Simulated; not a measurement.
## HfTe2 (model structure) sheet: optical absorption

Aim: how much light one layer of HfTe2 (model structure) absorbs, and at which energies. The structure is a model built here, which may or may not match a known phase.

Method: DFT, PBE, plane-wave PAW, default files, scalar-relativistic, independent-particle optical response without local fields.

## (1) The starting structure

The cell holds 3 atoms: 1 Hf and 2 Te. Cell: a = 3.894 Å, b = 3.894 Å, c = 30.842 Å, α = 90.0°, β = 90.0°, γ = 60.0°. All Ti replaced by Hf in a single layer of TiTe2. Vacuum lies along c. The height across the vacuum is the one that the program set for its solve, not the one typed.

## (2) Relaxation

The structure was built or cut out here, so it is relaxed before any spectrum is computed.

This step: DFT, PBE, plane-wave PAW, default files, scalar-relativistic, relaxation.

Contents of input.yaml:

```yaml
crystal:
  lattice:
    - [3.89394839, 0.0, 0.0]
    - [1.9469742, 3.37225823, 0.0]
    - [0.0, 0.0, 19.4153488]
  atoms:
    - { symbol: Hf, position: [0.33333333, 0.33333333, 0.5] }
    - { symbol: Te, position: [0.0, 0.0, 0.59067824] }
    - { symbol: Te, position: [0.66666667, 0.66666667, 0.40932176] }
  periodic: [true, true, false]
kpoints:
  mp_grid: { grid: [8, 8, 1] }
scf:
  occupations: { method: fermi_dirac, width: 0.05 }
hamiltonian:
  xc: pbe
  pseudopotentials: { kind: paw }
output:
  forces: true
  stress: true
relax:
  f_tol: 0.02
  max_steps: 50
  cell: {}
```

On the command line:

```console
dft run input.yaml --threads 4 --pin off --max-ram 8192MiB --backend cpu --events-out ev --progress --plain --runs-dir out
```

Numbers of over 12 decimals in the logs are rounded to 6 here.

The log of the run:

```text
Warning: crystal.periodic: the lattice vector that does not repeat stood 0.000° off the slab's normal, 19.415 Å along it as the deck builds it. The run solves the slab on a vector along the normal, 30.842 Å long, with every atom where it was (on the deck's vector they left 15.89 Å outside them, and the widest stretch free of ions among them is 1.76 Å). A fractional position that the run reports is one of the run's ce [...]
crystal.periodic: the lattice vector that does not repeat stood 0.000° off the slab's normal, 19.415 Å along it as the deck builds it. The run solves the slab on a vector along the normal, 30.842 Å long, with every atom where it was (on the deck's vector they left 15.89 Å outside them, and the widest stretch free of ions among them is 1.76 Å). A fractional position that the run reports is one of the run's cell, which [...]
Engine: dft, aarch64-unknown-linux-gnu
Pseudopotentials: kind: paw
Pseudopotential: Hf, paw, valence charge 26, recommended cutoff 420 eV (normal), Hf.paw
Pseudopotential: Te, paw, valence charge 16, recommended cutoff 420 eV (normal), Te.paw
Functional definition: PBE
  parameter kappa = 0.804
  parameter beta = 0.066725
  exchange = pbe_x(kappa = kappa, mu = beta*pi^2/3)
  correlation = pbe_c(beta = beta)
Crystal: 3 atoms, lattice volume = 405.001 Å³
Basis set: ecut = 420 eV, 7975 PW (Γ), exchange–correlation on 54×54×432 points (8 copies of the dense FFT grid, shifted against one another)
Bands: 35, of which v1, the nominal top of the filled ones, is band 29 counted from 1 (28 counted from 0)
Symmetry: 12 space group operations
Space group: P-3m1 (ITA 164), of the structure as read, at distance tolerance 7.4e-5 Å
k-points: 10 of 64
Non-local potential: Hf, projectors of the file, l = 0: 3, l = 1: 2, l = 2: 2, l = 3: 3
Non-local potential: Te, projectors of the file, l = 0: 2, l = 1: 2, l = 2: 2, l = 3: 2
PAW form: soft (Blöchl's): semilocal exchange-correlation on the pseudo side does not see the compensation charge
PAW one-centre angular grid: Hf, 590 points (default); XC on 64 Gauss nodes
PAW one-centre angular grid: Te, 590 points (default); XC on 64 Gauss nodes
Initial density: superposition of atomic densities (neutral atoms: chi_scale 0, normalization atom), corrected by the library's trained network
Initial wavefunctions: pseudopotential atomic-orbital guess
Functional: x = pbe(κ = 0.804, μ = 0.219515), c = pbe(β = 0.066725)
SCF iter   1: F=—  HF=-29683.686812 eV  |F-HF|=—  |Δ(HF+E_count)|=         —  Δρ=8.49e-4  dr2=1.71e-2  ethr=1.77e-3  ⟨swp⟩=13.7  Hψ=2092  notcnv=0
preconditioner: auto → LDOS  [metal: Δε(μ)=0.158 eV  Ē_g=11.424 eV  σ=0.050 eV  W_gap=0.47  n_scr=60 (ndim 8)  ℏωp=10.1 eV  f_vac=0.761  D(μ)=1.06/eV (n_scr^D=6)  β→1.0]
SCF iter   2: F=—  HF=-29683.695930 eV  |F-HF|=—  |Δ(HF+E_count)|=   9.12e-3  Δρ=1.14e-3  dr2=3.39e-2  ethr=2.96e-5  ⟨swp⟩=3.9  Hψ=930  notcnv=0  defer=10
SCF iter   3: F=—  HF=-29683.690238 eV  |F-HF|=—  |Δ(HF+E_count)|=   5.69e-3  Δρ=1.47e-4  dr2=6.25e-5  ethr=2.96e-5  ⟨swp⟩=3.1  Hψ=736  notcnv=0  defer=10
SCF iter   4: F=—  HF=-29683.690354 eV  |F-HF|=—  |Δ(HF+E_count)|=   1.16e-4  Δρ=4.38e-5  dr2=7.76e-6  ethr=1.08e-7  ⟨swp⟩=3.2  Hψ=726  notcnv=0  defer=9
SCF iter   5: F=—  HF=-29683.690353 eV  |F-HF|=—  |Δ(HF+E_count)|=   6.75e-7  Δρ=1.41e-5  dr2=1.10e-6  ethr=1.34e-8  ⟨swp⟩=3.1  Hψ=713  notcnv=0  defer=9
SCF iter   6: F=—  HF=-29683.690354 eV  |F-HF|=—  |Δ(HF+E_count)|=   4.44e-7  Δρ=4.02e-6  dr2=1.04e-7  ethr=1.90e-9  ⟨swp⟩=4.0  Hψ=815  notcnv=0  defer=9
SCF iter   7: F=-29683.690354 eV  HF=-29683.690354 eV  |F-HF|=3.79e-8  |Δ(HF+E_count)|=   1.13e-7  Δρ=1.71e-6  dr2=1.72e-8  ethr=1.72e-10  ⟨swp⟩=6.6  Hψ=1429  notcnv=0
SCF 1 converged in 7 iterations: F = -29683.690354 eV  dr2 = 1.72e-8
  greatest PAW one-centre occupation: 0.998 electrons in one spin orbital (limit 2), on the Hf atom at site 0 (counted from 0), in its partial waves of l = 0
relax step   1: F+E_penalty+E_count = -29683.69035360 eV  Δ(F+E_penalty+E_count) = +0.000e0 eV  max|allowed force component| = 4.459e-1 eV/Å  Δτ_max = 0.0000 Å  P = +2.353 N/m  Ω = 405.001 Å³  fix = [c, alpha, beta]  reactions: c +0.000 N/m  (7 SCF iters, dr2 threshold 1.00e-7 eV, accepted)
Crystal: 3 atoms, lattice volume = 417.406 Å³
Basis set: ecut = 420 eV, 8251 PW (Γ), exchange–correlation on 54×54×432 points (8 copies of the dense FFT grid, shifted against one another)
Initial density: handed on by an earlier stage of this run
Initial wavefunctions: those handed on with the density
iter 1 solved again at ethr=3.32e-4 eV; its pass at ethr=3.10e-3 eV (dr2=1.92e-1 eV) is discarded
SCF iter   1: F=—  HF=-29683.703142 eV  |F-HF|=—  |Δ(HF+E_count)|=         —  Δρ=3.17e-3  dr2=1.90e-1  ethr=3.32e-4  ⟨swp⟩=2.2  Hψ=2296  notcnv=0
preconditioner: auto → LDOS  [metal: Δε(μ)=0.108 eV  Ē_g=11.236 eV  σ=0.050 eV  W_gap=0.40  n_scr=60 (ndim 8)  ℏωp=10.0 eV  f_vac=0.754  D(μ)=0.92/eV (n_scr^D=6)  β→1.0]
SCF iter   2: F=—  HF=-29683.727497 eV  |F-HF|=—  |Δ(HF+E_count)|=   2.44e-2  Δρ=3.78e-3  dr2=3.76e-1  ethr=3.28e-4  ⟨swp⟩=4.9  Hψ=626  notcnv=0
SCF iter   3: F=—  HF=-29683.677820 eV  |F-HF|=—  |Δ(HF+E_count)|=   4.97e-2  Δρ=8.54e-4  dr2=1.57e-2  ethr=3.28e-4  ⟨swp⟩=4.0  Hψ=631  notcnv=0  defer=3
SCF iter   4: F=—  HF=-29683.674823 eV  |F-HF|=—  |Δ(HF+E_count)|=   3.00e-3  Δρ=1.98e-4  dr2=4.10e-4  ethr=2.70e-5  ⟨swp⟩=2.9  Hψ=532  notcnv=0  defer=3
SCF iter   5: F=—  HF=-29683.674738 eV  |F-HF|=—  |Δ(HF+E_count)|=   8.56e-5  Δρ=6.64e-5  dr2=2.12e-5  ethr=7.06e-7  ⟨swp⟩=3.0  Hψ=755  notcnv=0  defer=3
SCF iter   6: F=—  HF=-29683.674804 eV  |F-HF|=—  |Δ(HF+E_count)|=   6.64e-5  Δρ=2.62e-5  dr2=2.10e-6  ethr=3.66e-8  ⟨swp⟩=3.0  Hψ=787  notcnv=0  defer=3
SCF iter   7: F=—  HF=-29683.674805 eV  |F-HF|=—  |Δ(HF+E_count)|=   1.52e-6  Δρ=9.43e-6  dr2=6.97e-7  ethr=5.17e-10  ⟨swp⟩=7.8  Hψ=1707  notcnv=0
SCF iter   8: F=-29683.674805 eV  HF=-29683.674805 eV  |F-HF|=1.15e-8  |Δ(HF+E_count)|=   6.21e-8  Δρ=2.57e-6  dr2=3.96e-8  ethr=5.17e-10  ⟨swp⟩=5.5  Hψ=1337  notcnv=0
SCF 2 converged in 8 iterations: F = -29683.674805 eV  dr2 = 3.96e-8
  greatest PAW one-centre occupation: 0.998 electrons in one spin orbital (limit 2), on the Hf atom at site 0 (counted from 0), in its partial waves of l = 3
relax step   2: F+E_penalty+E_count = -29683.67480543 eV  Δ(F+E_penalty+E_count) = +1.555e-2 eV  max|allowed force component| = 6.962e-1 eV/Å  Δτ_max = 0.1021 Å  P = -0.960 N/m  Ω = 417.406 Å³  energy of the carried Pulay correction = -5.220e-4 eV  fix = [c, alpha, beta]  (8 SCF iters, dr2 threshold 3.00e-7 eV, rejected (line search))
Crystal: 3 atoms, lattice volume = 415.169 Å³
Basis set: ecut = 420 eV, 8203 PW (Γ), exchange–correlation on 54×54×432 points (8 copies of the dense FFT grid, shifted against one another)
iter 1 solved again at ethr=6.34e-5 eV; its pass at ethr=3.10e-3 eV (dr2=3.68e-2 eV) is discarded
SCF iter   1: F=—  HF=-29683.737631 eV  |F-HF|=—  |Δ(HF+E_count)|=         —  Δρ=1.81e-3  dr2=4.52e-2  ethr=6.34e-5  ⟨swp⟩=2.4  Hψ=1903  notcnv=0
eigensolver tolerance schedule calibrated: the retry pair's looser diagonalisation under-reported the residual by θ = 0.19 (0.11/decade); ethr = c·dr2/N_el runs at the constant in force after the calibration composes with the one it found (an armed cap, an earlier calibration), c = 8.2e-2
preconditioner: auto → LDOS  [metal: Δε(μ)=0.161 eV  Ē_g=11.381 eV  σ=0.050 eV  W_gap=0.48  n_scr=60 (ndim 8)  ℏωp=10.0 eV  f_vac=0.760  D(μ)=1.07/eV (n_scr^D=6)  β→1.0]
SCF iter   2: F=—  HF=-29683.737293 eV  |F-HF|=—  |Δ(HF+E_count)|=   3.39e-4  Δρ=1.41e-3  dr2=4.46e-2  ethr=6.34e-5  ⟨swp⟩=5.1  Hψ=754  notcnv=0
SCF iter   3: F=—  HF=-29683.730602 eV  |F-HF|=—  |Δ(HF+E_count)|=   6.69e-3  Δρ=2.27e-4  dr2=6.52e-4  ethr=6.32e-5  ⟨swp⟩=3.0  Hψ=497  notcnv=0  defer=1
SCF iter   4: F=—  HF=-29683.730611 eV  |F-HF|=—  |Δ(HF+E_count)|=   8.86e-6  Δρ=5.48e-5  dr2=1.59e-5  ethr=9.24e-7  ⟨swp⟩=3.1  Hψ=564  notcnv=0  defer=1
SCF iter   5: F=—  HF=-29683.730634 eV  |F-HF|=—  |Δ(HF+E_count)|=   2.33e-5  Δρ=1.78e-5  dr2=1.03e-6  ethr=2.25e-8  ⟨swp⟩=3.6  Hψ=801  notcnv=0  defer=1
SCF iter   6: F=—  HF=-29683.730726 eV  |F-HF|=—  |Δ(HF+E_count)|=   9.16e-5  Δρ=4.96e-6  dr2=1.15e-7  ethr=1.46e-9  ⟨swp⟩=2.9  Hψ=715  notcnv=0  defer=1
SCF iter   7: F=—  HF=-29683.730726 eV  |F-HF|=—  |Δ(HF+E_count)|=   1.30e-7  Δρ=1.89e-6  dr2=1.23e-8  ethr=1.63e-10  ⟨swp⟩=3.0  Hψ=725  notcnv=0  defer=1
SCF iter   8: F=—  HF=-29683.730726 eV  |F-HF|=—  |Δ(HF+E_count)|=   1.33e-8  Δρ=5.54e-7  dr2=1.23e-9  ethr=1.74e-11  ⟨swp⟩=3.0  Hψ=768  notcnv=0  defer=1
SCF iter   9: F=—  HF=-29683.730726 eV  |F-HF|=—  |Δ(HF+E_count)|=   2.72e-9  Δρ=2.02e-7  dr2=9.95e-11  ethr=1.74e-12  ⟨swp⟩=2.9  Hψ=751  notcnv=0  defer=1
SCF iter  10: F=-29683.730726 eV  HF=-29683.730726 eV  |F-HF|=1.42e-10  |Δ(HF+E_count)|=  9.68e-10  Δρ=5.75e-8  dr2=1.62e-11  ethr=1.00e-12  ⟨swp⟩=9.8  Hψ=2265  notcnv=0
SCF 3 converged in 10 iterations: F = -29683.730726 eV  dr2 = 1.62e-11
relax step   3: F+E_penalty+E_count = -29683.73072584 eV  Δ(F+E_penalty+E_count) = -4.037e-2 eV  max|allowed force component| = 1.840e-2 eV/Å  Δτ_max = 0.0271 Å  P = +0.557 N/m  Ω = 415.169 Å³  energy of the carried Pulay correction = -4.290e-4 eV  fix = [c, alpha, beta]  reactions: c +0.000 N/m  (10 SCF iters, accepted)
[...]
relax step   4: F+E_penalty+E_count = -29683.73502432 eV  Δ(F+E_penalty+E_count) = -4.298e-3 eV  max|allowed force component| = 3.737e-3 eV/Å  Δτ_max = 0.0156 Å  P = +0.043 N/m  Ω = 422.195 Å³  energy of the carried Pulay correction = -7.193e-4 eV  fix = [c, alpha, beta]  reactions: c +0.000 N/m  (5 SCF iters, dr2 threshold 3.00e-7 eV, accepted)
Initial wavefunctions: pseudopotential atomic-orbital guess (no wavefunctions were taken with the density)
iter 1 solved again at ethr=1.13e-7 eV; its pass at ethr=3.10e-3 eV (dr2=6.54e-5 eV) is discarded
SCF iter   1: F=—  HF=-29683.731942 eV  |F-HF|=—  |Δ(HF+E_count)|=         —  Δρ=1.21e-4  dr2=1.69e-6  ethr=1.13e-7  ⟨swp⟩=7.6  Hψ=3556  notcnv=0
preconditioner: auto → LDOS  [insulator: Δε(μ)=0.297 eV  Ē_g=11.353 eV  σ=0.050 eV  W_gap=0.57  n_scr=60 (ndim 8)  ℏωp=9.9 eV  f_vac=0.760  D(μ)=0.88/eV (n_scr^D=6)  ε∞_Penn≈1.8  β→1.0]
SCF iter   2: F=—  HF=-29683.735729 eV  |F-HF|=—  |Δ(HF+E_count)|=   3.79e-3  Δρ=1.97e-5  dr2=1.42e-6  ethr=2.92e-9  ⟨swp⟩=4.4  Hψ=968  notcnv=0
SCF iter   3: F=—  HF=-29683.735727 eV  |F-HF|=—  |Δ(HF+E_count)|=   2.29e-6  Δρ=7.83e-6  dr2=4.97e-7  ethr=2.44e-9  ⟨swp⟩=3.2  Hψ=778  notcnv=0
SCF iter   4: F=—  HF=-29683.735726 eV  |F-HF|=—  |Δ(HF+E_count)|=   9.87e-7  Δρ=1.80e-6  dr2=2.88e-8  ethr=8.57e-10  ⟨swp⟩=3.0  Hψ=784  notcnv=0
SCF iter   5: F=—  HF=-29683.735727 eV  |F-HF|=—  |Δ(HF+E_count)|=   5.59e-7  Δρ=3.77e-7  dr2=1.74e-9  ethr=4.96e-11  ⟨swp⟩=3.3  Hψ=837  notcnv=0
SCF iter   6: F=—  HF=-29683.735727 eV  |F-HF|=—  |Δ(HF+E_count)|=   2.33e-7  Δρ=1.96e-7  dr2=3.30e-10  ethr=2.99e-12  ⟨swp⟩=4.1  Hψ=859  notcnv=0
SCF iter   7: F=-29683.735727 eV  HF=-29683.735727 eV  |F-HF|=3.67e-9  |Δ(HF+E_count)|=   6.25e-9  Δρ=4.32e-8  dr2=6.30e-12  ethr=1.00e-12  ⟨swp⟩=8.5  Hψ=2415  notcnv=0
SCF 5 converged in 7 iterations: F = -29683.735727 eV  dr2 = 6.30e-12
relax step   5: F+E_penalty+E_count = -29683.73572680 eV  Δ(F+E_penalty+E_count) = -7.025e-4 eV  max|allowed force component| = 3.905e-3 eV/Å  Δτ_max = 0.0000 Å  P = +0.041 N/m  Ω = 422.195 Å³  fix = [c, alpha, beta]  reactions: c +0.000 N/m  stress off target by 4.06e-2 N/m on what of the cell is left free  SCF on the basis re-selected at this cell (its energy is not comparable with the rows above)  (7 SCF iters)
basis re-selected at this cell: Δ(F+E_penalty+E_count) = -7.025e-4 eV, ΔP = -0.002 N/m vs the last step (what re-selecting the basis moved, of the pressure what is left beyond the Pulay correction that the steps carried, after the strain that the cell walked since its last selection, with what the two solves' SCF thresholds leave and, on support functions, any second-order correction that the steps lacked; it is no m [...]
SCF converged after 7 iterations
Free energy (F): -29683.735727 eV
Harris-Foulkes:  -29683.735727 eV  (|F-HF|=3.67e-9)
Internal energy: -29683.728748 eV  (E = F + TS)
E sigma→0 (E₀):  -29683.732238 eV
Entropy (-TS):   -0.006979 eV (-2.326 meV/atom)
Fermi energy:    -4.758089 eV
--- Per-component energies (eV) ---
  E_band       = -1572.636057
  E_kinetic    = 780.530509
  E_local      = -144086.237560  (includes V_loc(G=0)·N_el)
  E_nonlocal   = -1864.556489
  E_hartree    = 71702.460084
  E_xc         = -547.199501
  E_vxc        = -472.589557  (∫ρ·V_xc dr)
  E_paw        = -16251.478965  (= ΣΔE_a)
  E_vpaw       = 665.296959  (= ΣTr[D̂ρ^β])
  E_aug_tail   = -0.000398  (compensation charges beyond the density's cutoff)
  E_ewald      = 60582.753572
  E_smearing   = -0.006979  (= −TS)
  E_closure    = 0.000000  (closes the sum)
  Σ components = -29683.735727   (vs F -29683.735727, Δ=0.00e0)
--- Forces (eV/Å), atoms counted from 1 ---
  atom   1  Hf     0.00000000    -0.00000000     0.00000000
  atom   2  Te    -0.00000000     0.00000000    -0.00390487
  atom   3  Te     0.00000000    -0.00000000     0.00390487
  max |Σ_I F_I| component: 2.31e-18 eV/Å
--- 2D stress c σ (N/m, compression-positive) ---
        0.040629       0.000000       0.000000
        0.000000       0.040629       0.000000
        0.000000       0.000000       0.000000
  P = ½ c Tr σ = 0.0406 N/m
--- Relaxed structure (4 steps of the walk, 3 accepted, 1 SCFs on fresh bases) ---
  F+E_penalty+E_count = -29683.73572680 eV   max|allowed force component| = 3.905e-3 eV/Å   (the final SCF, on the basis selected at the relaxed cell)
  cell:  # Å, volume = 422.1954 Å³
    - [3.975747, -2.947392452085893e-9, 0]
    - [1.987874, 3.443098, 0]
    - [0, 0, 30.842199]
  atoms:
    - { symbol: Hf, position: [0.333333, 0.333333, 0.314753] }
    - { symbol: Te, position: [0, -1.0920246168933553e-19, 0.372208] }
    - { symbol: Te, position: [0.666667, 0.666667, 0.257298] }
```

Run time: 11 s. Hardware: 4 threads of Arm Neoverse V2, shared host; peak memory 0.81 GiB; 43 s of CPU time.

With the open boundary the program solves in a cell lengthened to 30.8 Å along the normal; volumes below are of that cell.

The steps of the relaxation:

| step | energy less that of the first step (eV) | largest force component (eV/Å) | volume (Å³) |
| --- | --- | --- | --- |
| 1 | 0.0000 | 0.4459 | 405.00 |
| 2 | 0.0155 | 0.6962 | 417.41 |
| 3 | -0.0404 | 0.0184 | 415.17 |
| 4 | -0.0447 | 0.0037 | 422.20 |
| 5* | -0.0454 | 0.0039 | 422.20 |

Relaxation steps marked * repeat the geometry before them on a plane-wave basis chosen anew for their cell, so energy and pressure can jump there. Relaxation step 2 was tried and not accepted.

The run keeps the 12 symmetry operations that it works with, so distortions that break them were not tested.

```
cell as run  before  after  change
      a (Å)   3.894  3.976  +2.1 %
      b (Å)   3.894  3.976  +2.1 %
```

The atoms that moved most (Å, along periodic axes as changes of fractional coordinates times the final cell, across vacuum about the mean position):

```
atom     dx     dy      dz  length
 Te2  0.000  0.000   0.011   0.011
 Te3  0.000  0.000  -0.011   0.011
```

Final coordinates:

```xyz
3
Lattice="3.9757 0.0000 0.0000 1.9879 3.4431 0.0000 0.0000 0.0000 30.8422" Properties=species:S:1:pos:R:3
Hf    1.9879    1.1477    9.7077
Te    0.0000    0.0000   11.4797
Te    3.9757    2.2954    7.9356
```

The relaxation ends with a largest force component of 0.0039 eV/Å.

## (3) Ground state and bands

The self-consistent density comes first; it also tells whether there is a gap, which decides the occupations and the need for a Drude term.

This step: DFT, PBE, plane-wave PAW, default files, scalar-relativistic, ground state.

The cell differs from the one that the last finished run ended in (c 30.842 → 18.540 Å).

Contents of input.yaml:

```yaml
crystal:
  lattice:
    - [3.9757471343, -2.9e-09, 0.0]
    - [1.9878735697, 3.4430980158, 0.0]
    - [0.0, 0.0, 18.54]
  atoms:
    - { symbol: Hf, position: [0.3333333333, 0.3333333333, 0.5] }
    - { symbol: Te, position: [0.0, 0.0, 0.595579289] }
    - { symbol: Te, position: [0.6666666667, 0.6666666667, 0.404420711] }
kpoints:
  mp_grid: { grid: [8, 8, 1] }
  band_path:
    path:
      - [0.0, 0.0, 0.0]
      - [0.0, -0.5, 0.0]
      - [0.33333333, -0.33333333, 0.0]
      - [0.0, 0.0, 0.0]
    npoints: 20
scf:
  occupations: { method: fermi_dirac, width: 0.05 }
  n_extra_bands: 7
hamiltonian:
  xc: pbe
  pseudopotentials: { kind: paw }
output:
  forces: true
  stress: true
  populations: true
  write_bands: true
```

The log of the run:

```text
[...]
Crystal: 3 atoms, lattice volume = 253.792 Å³
Basis set: ecut = 420 eV, 5029 PW (Γ), exchange–correlation on 54×54×250 points (8 copies of the dense FFT grid, shifted against one another)
Bands: 36, of which v1, the nominal top of the filled ones, is band 29 counted from 1 (28 counted from 0)
Symmetry: 12 space group operations
[...]
k-points: 10 of 64
[...]
SCF iter   1: F=—  HF=-29683.736150 eV  |F-HF|=—  |Δ(HF+E_count)|=         —  Δρ=9.89e-4  dr2=1.12e-2  ethr=1.77e-3  ⟨swp⟩=8.8  Hψ=1641  notcnv=0
[...]
SCF iter   7: F=-29683.735724 eV  HF=-29683.735724 eV  |F-HF|=3.37e-9  |Δ(HF+E_count)|=   8.11e-8  Δρ=2.42e-6  dr2=4.05e-8  ethr=1.72e-10  ⟨swp⟩=11.5  Hψ=1590  notcnv=0
SCF 1 converged in 7 iterations: F = -29683.735724 eV  dr2 = 4.05e-8
[...]
NSCF: frozen V_eff on 61 k-points
SCF converged after 7 iterations
Free energy (F): -29683.735724 eV
[...]
Internal energy: -29683.728745 eV  (E = F + TS)
E sigma→0 (E₀):  -29683.732235 eV
Entropy (-TS):   -0.006978 eV (-2.326 meV/atom)
Fermi energy:    0.958653 eV
[...]
--- Forces (eV/Å), atoms counted from 1 ---
  atom   1  Hf    -0.00000000    -0.00000000     0.00000000
  atom   2  Te     0.00000000    -0.00000000    -0.00383528
  atom   3  Te    -0.00000000     0.00000000     0.00383528
  max |Σ_I F_I| component: 5.78e-19 eV/Å
--- Stress (GPa, compression-positive) ---
        0.022091      -0.000000       0.000000
        0.000000       0.022091      -0.000000
        0.000000      -0.000000      -0.008728
  P = ⅓ Tr σ = 0.0118 GPa (0.118 kbar)
--- Band table (eV; the first three rows and the last of 10) ---
  k-point 0: bands = [... 25 lower, -1.0827, -0.4433, 1.2892, 1.2892, 1.8803, 1.8803, 1.9610, 4.7223, ... 3 higher]
  k-point 1: bands = [... 25 lower, -1.0401, -0.1300, -0.0284, 0.6765, 1.7689, 2.4880, 2.5466, 4.3041, ... 3 higher]
  k-point 2: bands = [... 25 lower, -1.6508, -1.0136, -0.1503, 0.1108, 1.3597, 3.0044, 3.0176, 4.2277, ... 3 higher]
  k-point 9: bands = [... 25 lower, -2.2851, -1.5336, -1.2574, -1.1081, 2.2989, 3.0235, 3.2161, 4.4213, ... 3 higher]
--- Löwdin populations: 3 sites ---
  site symbol       q [e]
     0     Hf     25.5528
     1     Te     16.1405
     2     Te     16.1405
  spilling = 0.002866 (of n_electrons = 58.000000)
```

The job ended after 4.1 s (4 threads; peak memory 0.68 GiB; 15 s of CPU time).

Read-outs, printed or worked out from the files:

| Quantity | Value |
| --- | --- |
| free energy | -29683.7357 eV |
| Fermi energy | 0.9587 eV |
| electrons | 58 |
| symmetry operations | 12 |
| gap on the path | 0 eV |

There are states at the Fermi level within the smearing, so the occupations stay smeared and the carriers get a Drude term.

Electronic bands along the path, in eV, zero at the Fermi level; # counts the bands kept:

```csv
point,#5,#6,#7,#8,#9,#10,#11,#12
Γ,-2.04,-1.40,0.33,0.33,0.92,0.92,1.00,3.76
halfway,-2.61,-1.97,-1.11,-0.85,0.40,2.05,2.06,3.27
M,-2.56,-2.18,-1.83,-1.06,0.01,2.40,2.45,3.53
halfway,-2.64,-2.42,-2.20,-1.90,0.92,2.28,2.35,3.50
K,-3.60,-2.49,-2.17,-2.17,1.53,2.06,2.06,3.79
halfway,-2.82,-2.07,-1.71,-1.08,1.03,1.50,2.44,3.13
Γ,-2.04,-1.40,0.33,0.33,0.92,0.92,1.00,3.76
```

(Continued in part 2 of 2.)

[Logs are printed without paths, hosts, clocks, repeated set-up lines and the standing remarks that a program may print on its own settings, such as how far it seeks lower states.]

[Hosts, paths, dates, database ids (printed as entryN), source tags and the programs' standing remarks are cut or masked in the printed files.]
